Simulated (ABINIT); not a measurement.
# Excitons of TlBr (Pm-3m) on ever denser meshes

Aim: follow the lowest exciton of TlBr (Pm-3m) as the mesh is refined.

Method: PBE and many-body steps on it, plane waves, in ABINIT 10.8.3.

### Step 1. Starting point

The structure is cubic, space group Pm-3m (No. 221). Conventional cell: a = 3.980 Å, b = 3.980 Å, c = 3.980 Å, α = 90.00°, β = 90.00°, γ = 90.00°. Tl has 8 Br at 3.45 Å nearest. Br has 8 Tl at 3.45 Å nearest. Farther neighbours and most contacts between anions are not listed.

The cell and positions come from the Crystallography Open Database and are kept as given unless a step says otherwise. Spin-orbit coupling is left out unless a step names it.

### Step 2. Empty states on the mesh, 4×4×4 mesh, 274 bands

This step: ABINIT 10.8.3; DFT, PBE, plane waves, norm-conserving pseudopotentials.

The sums over transitions need many empty states on a uniform mesh; this step solves for them.

run.abi reads:

```
acell 3*1.0 Angstrom
rprim 
  3.980000000000 0.000000000000 0.000000000000
  0.000000000000 3.980000000000 0.000000000000
  0.000000000000 0.000000000000 3.980000000000
ntypat 2
znucl 81 35
natom 2
typat 1 2
xred 
  0.000000000000 0.000000000000 0.000000000000
  0.500000000000 0.500000000000 0.500000000000
pp_dirpath "pseudos"
pseudos "Tl.upf, Br.upf"
ecut 34
ngkpt 4 4 4
nshiftk 1
shiftk 0 0 0
kptopt 1
chksymbreak 0
irdden 1
istwfk *1
nband 274
prtvol 0
optdriver 6
gwr_task "HDIAGO"
paral_kgb 0
occopt 1
indata_prefix "in"
outdata_prefix "out"
tmpdata_prefix "tmp"
```

Run with:

```console
$ OMP_NUM_THREADS=1 mpirun -n 8 abinit run.abi > log
```

Output:

```text
.Version 10.8.3 of ABINIT. v10.8.2 released Aug 2026.

 Symmetries : space group Pm -3 m (#221); Bravais cP (primitive cubic)
[... echo of the input left out ...]
== DATASET  1 ==================================================================
-   mpi_nproc: 8, omp_nthreads: 1 (-1 if OMP is not activated)

--- !DatasetInfo
iteration_state: {dtset: 1, }
dimensions: {natom: 2, nkpt: 10, mband: 274, nsppol: 1, nspinor: 1, nspden: 1, mpw: 4068, }
cutoff_energies: {ecut:  34.0, pawecutdg:  -1.0, }
[...]
Direct band gap semiconductor
 Fundamental gap:     1.862 (eV)
   VBM:     3.826 (eV) at k: [ 5.0000E-01,  0.0000E+00,  0.0000E+00]
   CBM:     5.688 (eV) at k: [ 5.0000E-01,  0.0000E+00,  0.0000E+00]
 Direct gap:         1.862 (eV) at k: [ 5.0000E-01,  0.0000E+00,  0.0000E+00]

== END DATASET(S) ==============================================================
================================================================================

 -outvars: echo values of variables after computation  --------
           etotal      0.0000000000E+00
            nband         274
             nkpt          10
          spgroup         221
 [... the other variables as echoed above ...]

 Calculation completed.
```

Run time: 66 s. Hardware: 8 MPI ranks of AMD EPYC 7B13 (Zen 3), shared host; peak memory 7.5 GiB.

This step gave:

- gap: 1.862 eV
- k of the valence top: 0.5, 0, 0
- k of the conduction bottom: 0.5, 0, 0
- least direct gap: 1.862 eV
- k points computed: 10
- lowest point of the top converged band, above the valence top: 133.6369 eV

On this mesh the gap is 1.862 eV.

The density comes from a self-consistent run that is not shown.

### Step 3. Screening, 4×4×4 mesh, 266 bands, screening to 209.5 eV

The RPA dielectric matrix is built and inverted for each q.

This step: RPA screening on PBE, plane waves, norm-conserving pseudopotentials.

Edit run.abi of step 2 so:

```diff
@@ -20,10 +20,11 @@
 chksymbreak 0
-irdden 1
 istwfk *1
-nband 274
-prtvol 0
-optdriver 6
-gwr_task "HDIAGO"
-paral_kgb 0
 occopt 1
+irdwfk 1
+optdriver 3
+nband 266
+ecuteps 7.7
+inclvkb 2
+awtr 1
+symchi 1
 indata_prefix "in"
```

Output:

```text
.Version 10.8.3 of ABINIT. v10.8.2 released Aug 2026.

 Symmetries : space group Pm -3 m (#221); Bravais cP (primitive cubic)
[... echo of the input left out ...]
== DATASET  1 ==================================================================
-   mpi_nproc: 8, omp_nthreads: 1 (-1 if OMP is not activated)

--- !DatasetInfo
iteration_state: {dtset: 1, }
dimensions: {natom: 2, nkpt: 10, mband: 266, nsppol: 1, nspinor: 1, nspden: 1, mpw: 4068, }
cutoff_energies: {ecut:  34.0, pawecutdg:  -1.0, }
[...]
--------------------------------------------------------------------------------
[... chi0 elements left out ...]
 For q-point:  0.000010 0.000020 0.000030
  dielectric constant =   6.5255
  dielectric constant without local fields =   7.5510

  Average fulfillment of the sum rule on Im[epsilon] for q-point    1 :     90.25  [%]
[... wings left out ...]
  q-point number  2        q = ( 0.250000, 0.000000, 0.000000) [r.l.u.]
--------------------------------------------------------------------------------
[... chi0 elements left out ...]
  Average fulfillment of the sum rule on Im[epsilon] for q-point    2 :    101.80  [%]

 [... 8 further q-points ...]
```

Run time: 1.9 min. Hardware: 8 MPI ranks; peak memory 2.9 GiB.

Numbers from this step:

| Property | Result |
| --- | --- |
| ε∞ with local fields, on this mesh, along the program's q direction | 6.526 |
| the same without local fields | 7.551 |
| plasma frequency | 28.83 eV |
| plane waves in the screening matrix | 461 |

Local fields lower ε∞ by 14 %. On a Γ-centred mesh this coarse the value itself is usually too large, while a short band sum pulls it down.

### Step 4. Self-energy, 4×4×4 mesh, 266 bands, screening to 209.5 eV

The self-energy is evaluated for the states that the input lists, and the levels follow from it, in one-shot runs by the linearised quasiparticle equation.

This step: G0W0 on PBE, plane waves, norm-conserving pseudopotentials.

Edit run.abi of step 3 so:

```diff
@@ -23,8 +23,17 @@
 irdwfk 1
-optdriver 3
+optdriver 4
 nband 266
+gwcalctyp 0
+ecutsigx 34
+symsigma 1
+nkptgw 2
+kptgw 
+  0.5000000000 0.0000000000 0.0000000000
+  0.0000000000 0.0000000000 0.0000000000
+bdgw 
+  17 22
+  17 21
 ecuteps 7.7
-inclvkb 2
-awtr 1
-symchi 1
+irdscr 1
+ppmodel 1
 indata_prefix "in"
```

Output:

```text
.Version 10.8.3 of ABINIT. v10.8.2 released Aug 2026.

 Symmetries : space group Pm -3 m (#221); Bravais cP (primitive cubic)
[... echo of the input left out ...]
== DATASET  1 ==================================================================
-   mpi_nproc: 8, omp_nthreads: 1 (-1 if OMP is not activated)

--- !DatasetInfo
iteration_state: {dtset: 1, }
dimensions: {natom: 2, nkpt: 10, mband: 266, nsppol: 1, nspinor: 1, nspden: 1, mpw: 4068, }
cutoff_energies: {ecut:  34.0, pawecutdg:  -1.0, }
[...]
Band     E0 <VxcDFT>   SigX SigC(E0)      Z dSigC/dE  Sig(E)    E-E0       E
[...]
20  10.846  -8.544  -4.214  -4.117   0.827  -0.209  -8.368   0.176  11.022
       21  10.846  -8.544  -4.214  -4.117   0.827  -0.209  -8.368   0.176  11.022

== END DATASET(S) ==============================================================
================================================================================

 -outvars: echo values of variables after computation  --------
           etotal      0.0000000000E+00
            nband         266
             nkpt          10
          spgroup         221
 [... the other variables as echoed above ...]

 Calculation completed.
```

Elapsed: 56 s, on 8 MPI ranks; peak memory 3.1 GiB.

This step gave:

```
G0W0 gap on the points computed              : 3.515 eV
starting gap on the mesh                     : 1.862 eV
k of the valence top                         : 0.5, 0, 0
k of the conduction bottom                   : 0.5, 0, 0
least direct G0W0 gap on the computed points : 3.515 eV
```

The gap on the mesh goes from 1.86 eV to 3.51 eV, a correction of +1.65 eV.

The gap opens by 1.653 eV; the next steps shift the empty bands rigidly by 1.653 eV.

### Step 5. Excitons

Light makes an electron and a hole together. The Bethe-Salpeter equation adds their screened attraction and their exchange, in a window of bands around the gap.

This step: Bethe-Salpeter equation on PBE with a scissors shift, plane waves, norm-conserving pseudopotentials.

Edit run.abi of step 4 so:

```diff
@@ -23,17 +23,17 @@
 irdwfk 1
-optdriver 4
-nband 266
-gwcalctyp 0
-ecutsigx 34
-symsigma 1
-nkptgw 2
-kptgw 
-  0.5000000000 0.0000000000 0.0000000000
-  0.0000000000 0.0000000000 0.0000000000
-bdgw 
-  17 22
-  17 21
-ecuteps 7.7
+optdriver 99
+bs_calctype 1
+mbpt_sciss 1.653 eV
+bs_loband 16
+nband 22
+bs_exchange_term 1
+bs_coulomb_term 11
+bs_coupling 0
+bs_algorithm 1
+bs_freq_mesh 0 10 0.1 eV
+zcut 0.15 eV
+ecuteps 4
+ecutwfn 17
+inclvkb 2
 irdscr 1
-ppmodel 1
 indata_prefix "in"
```

Output:

```text
.Version 10.8.3 of ABINIT. v10.8.2 released Aug 2026.

 Symmetries : space group Pm -3 m (#221); Bravais cP (primitive cubic)
[... echo of the input left out ...]
== DATASET  1 ==================================================================
-   mpi_nproc: 8, omp_nthreads: 1 (-1 if OMP is not activated)

--- !DatasetInfo
iteration_state: {dtset: 1, }
dimensions: {natom: 2, nkpt: 10, mband: 22, nsppol: 1, nspinor: 1, nspden: 1, mpw: 1452, }
cutoff_energies: {ecut:  17.0, pawecutdg:  -1.0, }
electrons: {nelect:   3.80000000E+01, charge:   0.00000000E+00, occopt:   1.00000000E+00, tsmear:   1.00000000E-02, }

 Exciton: Calculation of dielectric properties by solving the Bethe-Salpeter equation
 in frequency domain and reciprocal space on a transitions basis set.
 Based on a program developed by L. Reining, V. Olevano, F. Sottile,
 S. Albrecht, and G. Onida. Incorporated in ABINIT by M. Giantomassi.

.Using double precision arithmetic ; gwpc =  8

[... cell and pseudopotentials left out ...]
--------------------------------------------------------------------------------

 ==== K-mesh for the wavefunctions ====
 Number of points in the irreducible wedge :    10
[... list of points left out ...]
 Together with 48 symmetry operations and time-reversal symmetry
 yields    64 points in the full Brillouin Zone.

 ==== Q-mesh for the screening function ====
 Number of points in the irreducible wedge :    10
[... list of points left out ...]
 Together with 48 symmetry operations and time-reversal symmetry
 yields    64 points in the full Brillouin Zone.

 vcoul_init : cutoff-mode = AUXILIARY_FUNCTION
 q-points for optical limit:   1
     1)      0.000010    0.000020    0.000030
 setmesh: FFT mesh size selected  =    24x   24x   24
          total number of points  =        13824

 ==== Fundamental parameters for the solution of the Bethe-Salpeter equation: ====
 Algorithm: Direct diagonalization.
 Dimension of the v, W matrices,  npweps  = 171
 Cutoff for the wavefunctions,    npwwfn  = 1365
 Number of k-points in the IBZ,   nkibz   = 10
 Highest empty band included,     nband   = 22
 === Spin UP ===
 Number of resonant transitions          768
 Lowest occupied state                   16
 Highest occupied state                  19
 Lowest unoccupied state                 20
 Highest unoccupied state                22
 Minimum frequency [eV]           Emin    =   0.00
 Maximum frequency [eV]           Emax    =  10.00
 Frequency step [eV]              dE      =   0.10
 Lorentzian broadening [eV]       eta     =   0.15
 RPA L0 with KS energies and KS wavefunctions
 Scissors operator energy [eV] =          1.65
 Local fields effects (v term) included
 Excitonic effects (W term) included
 Full W_GG' included
 W is read from an external SCR file
 Resonant-only calculation (Hermitian case)

 Calculating epsilon_Macro(q-->0,w), along the following directions:
 q = (  1.197022  0.000000  0.000000) [r.l.u.]
 q = (  0.000000  1.197022  0.000000) [r.l.u.]
 q = (  0.000000  0.000000  1.197022) [r.l.u.]
 q = (  1.197022  0.000000  0.000000) [r.l.u.]
 q = (  0.000000  1.197022  0.000000) [r.l.u.]
 q = (  0.000000  0.000000  1.197022) [r.l.u.]
 Number of electrons calculated from density =   37.6983; Expected =   38.0000
 average of density, n =  0.088609
 r_s =    1.3915
 omega_plasma =   28.7140 [eV]

. Writing resonant excitonic Hamiltonian on file out_BSR; file size=   0.00 [Gb].
 Direct diagonalization of the resonant excitonic Hamiltonian, Matrix size= 768
. Using LAPACK sequential version.
 Excitonic eigenvalues in eV up to n=   32
   3.14481   3.14486   3.14493   3.92031   3.92042   3.92046   3.94683   3.94690
   3.94693   5.19974   5.20029   5.20139   5.26772   5.27957   5.27972   5.28030
   5.28145   5.28157   5.28172   5.28843   5.28887   5.33283   5.33298   5.33324
   5.33405   5.33669   5.33699   5.34628   5.34693   5.34733   5.40510   5.40684

 First excitonic eigenvalue=    3.14 [eV]
 Last  excitonic eigenvalue=   13.19 [eV]

 GW  direct gap       3.52  0.00 [eV]
 EXC direct gap       3.14  0.00 [eV]
 EXC binding energy   0.37  0.00 [eV]

 Excitonic eigenvalues up to the GW energy gap [eV]
  1 (  3.14  0.00)
  2 (  3.14  0.00)
  3 (  3.14  0.00)

 Macroscopic dielectric function:
 omega [eV] <KS_RPA_nlf>  <GW_RPA_nlf>  <BSE>
   0.0000   6.5861   0.0000   4.9334   0.0000   5.4483   0.0000
   0.1000   6.5911   0.0151   4.9347   0.0038   5.4502   0.0057
   0.2000   6.6059   0.0304   4.9385   0.0077   5.4559   0.0114
   0.3000   6.6311   0.0465   4.9449   0.0115   5.4654   0.0173
   0.4000   6.6671   0.0636   4.9538   0.0155   5.4788   0.0232
   0.5000   6.7146   0.0822   4.9655   0.0195   5.4962   0.0294
   0.6000   6.7749   0.1030   4.9798   0.0237   5.5178   0.0357
   0.7000   6.8495   0.1267   4.9969   0.0280   5.5436   0.0423
   0.8000   6.9405   0.1546   5.0170   0.0324   5.5740   0.0493
   0.9000   7.0509   0.1883   5.0400   0.0371   5.6091   0.0567

 Writing KS-RPA macroscopic dielectric function without local fields to file: out_RPA_NLF_MDF
 Writing GW-RPA macroscopic dielectric function without local fields to file: out_GW_NLF_MDF
 Writing EXC Macroscopic dielectric function to file: out_EXC_MDF

== END DATASET(S) ==============================================================
================================================================================

 -outvars: echo values of variables after computation  --------
           etotal      0.0000000000E+00
            nband          22
             nkpt          10
          spgroup         221
 [... the other variables as echoed above ...]

 Calculation completed.
```

It took 12 s on 8 MPI ranks; peak memory 0.79 GiB; 93 s of CPU time.

Numbers from this step:

```yaml
direct_gap_of_the_transition_levels: 3.515 eV
transitions_in_the_window: 768
first_strong_exciton_over_a_fiftieth_of_the_strongest_listed: 3.145 eV
lowest_state: 3.145 eV
binding_of_the_lowest_state_below_the_direct_gap: 0.3702 eV
coulomb_term_of_one_mesh_cell: 0.3937 eV
```

The binding is 0.94 times the screened Coulomb term of one mesh cell (0.39 eV), so it is not shown settled.

The lowest state lies at 3.145 eV, 0.370 eV under the direct gap.

Lines within 3 meV are set at the lowest of them, and the highest group, which the list may cut short, is left out. Exciton lines, with heights relative to the strongest:

```tsv
position (eV)	lines merged	oscillator strength, relative
3.145	3	34
3.920	3	45
3.947	3	0.0
5.200	3	100
5.268	1	0.0
```

The ε₂ has structure finer than the step of the table below, so its rows give means over 0.25 eV, whole bins alone (the curve runs from 0 to 10 eV). Peaks (eV: height): BSE 3.100: 6.07, 3.900: 8.65, 5.200: 20.7, 6.100: 16.3; no electron-hole interaction 3.500: 5.34, 4.300: 6.61, 5.700: 14.7, 6.600: 18.3, 7.900: 6.17; Kohn-Sham, no shift 1.900: 5.11, 2.700: 6.35, 4.000: 14.4, 4.900: 18.8.

Mean over the three Cartesian directions of q; broadening 0.15 eV; transition window only. Limits: finite bands, cutoff and mesh; no spin-orbit coupling; coarse k mesh; exciton not shown settled in the k mesh. Table of ε₂ by photon energy; means over each step:

```tsv
photon energy (eV)	BSE	no electron-hole interaction	Kohn-Sham, no shift
0.25	0.0144	0.00962	0.0387
0.50	0.0295	0.0196	0.0832
0.75	0.0459	0.0303	0.142
1.00	0.0649	0.0421	0.236
1.25	0.0877	0.0557	0.428
1.50	0.117	0.0720	1.04
1.75	0.157	0.0925	3.49
2.00	0.216	0.120	3.36
2.25	0.315	0.159	1.75
2.50	0.522	0.220	3.68
2.75	1.13	0.333	4.80
3.00	3.79	0.611	1.83
3.25	4.62	1.71	1.31
3.50	2.38	4.29	1.88
3.75	4.78	2.38	4.87
4.00	6.39	2.07	12.4
4.25	2.45	5.01	9.47
4.50	1.82	3.43	8.87
4.75	2.90	1.46	13.3
5.00	8.99	1.43	15.9
5.25	17.1	2.52	7.91
5.50	9.46	7.83	5.21
5.75	8.01	12.6	4.91
6.00	12.8	8.21	4.19
6.25	12.8	9.95	5.39
6.50	5.86	15.9	4.34
6.75	4.01	13.0	4.69
7.00	4.47	6.14	3.67
7.25	3.53	5.00	3.86
7.50	4.26	4.69	4.51
7.75	3.54	4.53	2.24
8.00	3.40	5.16	1.64
8.25	3.01	4.35	1.90
8.50	2.82	4.50	1.68
8.75	2.98	3.44	0.979
9.00	1.77	4.38	0.689
9.25	1.28	3.74	0.725
9.50	1.74	1.77	0.428
9.75	1.59	1.73	0.350
```

### Step 6. Triplet (no exchange term)

Edit run.abi of step 5 so:

```diff
@@ -28,3 +28,3 @@
 nband 22
-bs_exchange_term 1
+bs_exchange_term 0
 bs_coulomb_term 11
@@ -32,3 +32,3 @@
 bs_algorithm 1
-bs_freq_mesh 0 10 0.1 eV
+bs_freq_mesh 0 8 0.05 eV
 zcut 0.15 eV
```

Output:

```text
.Version 10.8.3 of ABINIT. v10.8.2 released Aug 2026.

 Symmetries : space group Pm -3 m (#221); Bravais cP (primitive cubic)
[... echo of the input left out ...]
== DATASET  1 ==================================================================
-   mpi_nproc: 8, omp_nthreads: 1 (-1 if OMP is not activated)

--- !DatasetInfo
iteration_state: {dtset: 1, }
dimensions: {natom: 2, nkpt: 10, mband: 22, nsppol: 1, nspinor: 1, nspden: 1, mpw: 1452, }
cutoff_energies: {ecut:  17.0, pawecutdg:  -1.0, }
electrons: {nelect:   3.80000000E+01, charge:   0.00000000E+00, occopt:   1.00000000E+00, tsmear:   1.00000000E-02, }

 Exciton: Calculation of dielectric properties by solving the Bethe-Salpeter equation
 in frequency domain and reciprocal space on a transitions basis set.
 Based on a program developed by L. Reining, V. Olevano, F. Sottile,
 S. Albrecht, and G. Onida. Incorporated in ABINIT by M. Giantomassi.

.Using double precision arithmetic ; gwpc =  8

[... cell and pseudopotentials left out ...]
--------------------------------------------------------------------------------

 ==== K-mesh for the wavefunctions ====
 Number of points in the irreducible wedge :    10
[... list of points left out ...]
 Together with 48 symmetry operations and time-reversal symmetry
 yields    64 points in the full Brillouin Zone.

 ==== Q-mesh for the screening function ====
 Number of points in the irreducible wedge :    10
[... list of points left out ...]
 Together with 48 symmetry operations and time-reversal symmetry
 yields    64 points in the full Brillouin Zone.

 vcoul_init : cutoff-mode = AUXILIARY_FUNCTION
 q-points for optical limit:   1
     1)      0.000010    0.000020    0.000030
 setmesh: FFT mesh size selected  =    24x   24x   24
[...]
q = (  0.000000  0.000000  1.197022) [r.l.u.]
 Number of electrons calculated from density =   37.6983; Expected =   38.0000
 average of density, n =  0.088609
 r_s =    1.3915
 omega_plasma =   28.7140 [eV]

. Writing resonant excitonic Hamiltonian on file out_BSR; file size=   0.00 [Gb].
 Direct diagonalization of the resonant excitonic Hamiltonian, Matrix size= 768
. Using LAPACK sequential version.
 Excitonic eigenvalues in eV up to n=   32
   3.12317   3.12342   3.12352   3.90517   3.90534   3.90539   3.94500   3.94508
   3.94510   5.13407   5.13478   5.13812   5.25310   5.27886   5.27897   5.27967
   5.27977   5.28028   5.28044   5.28605   5.28652   5.32074   5.32146   5.32310
   5.32448   5.32482   5.32570   5.32599   5.33667   5.33697   5.38379   5.38872

 First excitonic eigenvalue=    3.12 [eV]
 Last  excitonic eigenvalue=   13.18 [eV]

 GW  direct gap       3.52  0.00 [eV]
 EXC direct gap       3.12  0.00 [eV]
 EXC binding energy   0.39  0.00 [eV]

 Excitonic eigenvalues up to the GW energy gap [eV]
  1 (  3.12  0.00)
  2 (  3.12  0.00)
  3 (  3.12  0.00)

 Macroscopic dielectric function:
 omega [eV] <KS_RPA_nlf>  <GW_RPA_nlf>  <BSE>
   0.0000   6.5861   0.0000   4.9334   0.0000   5.7023   0.0000
   0.0500   6.5874   0.0075   4.9337   0.0019   5.7029   0.0032
   0.1000   6.5911   0.0151   4.9347   0.0038   5.7045   0.0064
[...]
0.4000   6.6671   0.0636   4.9538   0.0155   5.7367   0.0262
   0.4500   6.6893   0.0726   4.9593   0.0175   5.7460   0.0296

 Writing KS-RPA macroscopic dielectric function without local fields to file: out_RPA_NLF_MDF
 Writing GW-RPA macroscopic dielectric function without local fields to file: out_GW_NLF_MDF
 Writing EXC Macroscopic dielectric function to file: out_EXC_MDF

== END DATASET(S) ==============================================================
================================================================================

 -outvars: echo values of variables after computation  --------
           etotal      0.0000000000E+00
            nband          22
             nkpt          10
          spgroup         221
 [... the other variables as echoed above ...]

 Calculation completed.
```

It took 12 s on 8 MPI ranks; peak memory 0.79 GiB; 96 s of CPU time.

The lowest triplet lies at 3.123 eV; without spin-orbit coupling triplets are dark, so no spectrum is read.

[end of part 1 of 3]

[Paths, hosts, dates, memory and timing lines, banners, echoed tables and standing remarks are left out of the program output.]

[Logs are printed without paths, hosts, clocks, repeated set-up lines and the standing remarks that a program may print on its own settings, such as how far it seeks lower states.]

[Runs of the session that timed out or met a known fault of the program may be left out.]

[Hosts, paths, dates, database ids (printed as entryN), source tags and the programs' standing remarks are cut or masked in the printed files.]

[G0W0 gaps are taken among the corrected bands and points alone; a level outside them can change the order at an edge.]

[Where the unnamed code stands beside ABINIT at settings called matched, ABINIT's density can come from a denser mesh and the files from another edition; pairs whose starting gaps differed by over 0.03 eV were left out, so agreement reads better than it is.]
